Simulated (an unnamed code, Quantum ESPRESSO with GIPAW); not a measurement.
# Working through the 7Li shielding tensor of Li3PO4 (Lithiophosphate)

A GIPAW calculation (PBEsol, plane-wave PAW, Quantum ESPRESSO with GIPAW in a patched development version; no macroscopic shape term) gives this shielding tensor, in ppm and Cartesian axes, for one Li site of Li3PO4 (Lithiophosphate) (atom 11; LiO4; site symmetry m):

```
     82.389        0.000        0.000
      0.000       78.067        0.674
      0.000        1.129       80.017
```

The cell is the Pmn2_1 form of a database entry, atoms relaxed, static and at 0 K.

Shifts follow from reference lines fitted to measured solids with this functional and these files. 7Li: δ = (87.45 − σ), zero at aqueous Li+, fitted to 8 measured values, from Li2CO3, Li2O, Li2S, Li2Si2O5, LiBr, LiCl, LiF and LiPF6, with a scatter of 0.96 ppm r.m.s., with σ taken with the shape term of a sphere (7.8 ppm here). Kinds of site that fitted badly were split off after the misses were seen, so the scatter is that of the points kept.

**Task.** Find the isotropic shielding, the principal values, span and skew, and the reduced anisotropy and asymmetry, and turn them into shifts.

1. The isotropic value is a third of the trace: (82.389 + 78.067 + 80.017) / 3 = 80.16 ppm.

2. Line positions depend to first order on the symmetric part alone, (σ + σᵀ)/2. The antisymmetric part, at most 0.23 ppm here, drops out. Less the isotropic value, the symmetric part is

```
      2.231        0.000        0.000
      0.000       -2.091        0.902
      0.000        0.902       -0.141
```

3. For this traceless matrix D, let p = tr(D²)/6 = 1.832 and q = det(D)/2 = -0.5786. With φ = arccos(q / p^(3/2)) / 3 = 34.50°, the eigenvalues are 2√p cos(φ + 120°·m): 2.23, 0.21 and -2.44. So σ11 = 77.71, σ22 = 80.37 and σ33 = 82.39 ppm.

4. Span Ω = σ33 − σ11 = 4.67 ppm. Skew κ = 3(σ_iso − σ22)/Ω = -0.14.

5. In the Haeberlen order, zz is the value farthest from σ_iso (77.71), yy the nearest (80.37). The reduced anisotropy is σ_zz − σ_iso = -2.44 ppm and η = (σ_yy − σ_xx)/(σ_zz − σ_iso) = 0.83.

6. On the shift scale δ = (87.45 − σ − 7.78): δ_iso = -0.49 ppm, δ11 = 1.96, δ22 = -0.70, δ33 = -2.72 ppm. From the shielding alone, a static powder pattern of a rigid site has its edges at δ11 and δ33 and its peak at δ22; the quadrupolar coupling of this nucleus reshapes it and can swamp it. The line's scatter, 0.96 ppm, is the least error to expect on δ_iso. The sphere's term is a rough estimate taken as isotropic; its anisotropy can move the principal values by a few ppm, most in hexagonal and trigonal cells, where this build's susceptibility is unreliable.

Measured cost of this study's runs, whether or not they are used above (PBEsol, Li3PO4, 16 atoms, k-mesh 3×3×3, cutoff 55 Ry), all on 4 MPI ranks of Arm Neoverse N1, shared host:

| program | run | wall time |
| --- | --- | --- |
| Quantum ESPRESSO's pw.x | SCF | 92 s |
| Quantum ESPRESSO's gipaw.x | NMR shieldings | 16 min |

Each time is that of one step. Some steps read the files of earlier runs, which need not all be listed here.

[Banner, clock, file and message-heading lines were taken out of the pw.x and gipaw.x logs.]

[Logs are printed without paths, hosts, clocks, repeated set-up lines and the standing remarks that a program may print on its own settings, such as how far it seeks lower states.]

[Hosts, paths, dates, database ids (printed as entryN), source tags and the programs' standing remarks are cut or masked in the printed files.]

[This study's Quantum ESPRESSO runs used a patched development version (8.0dev).]
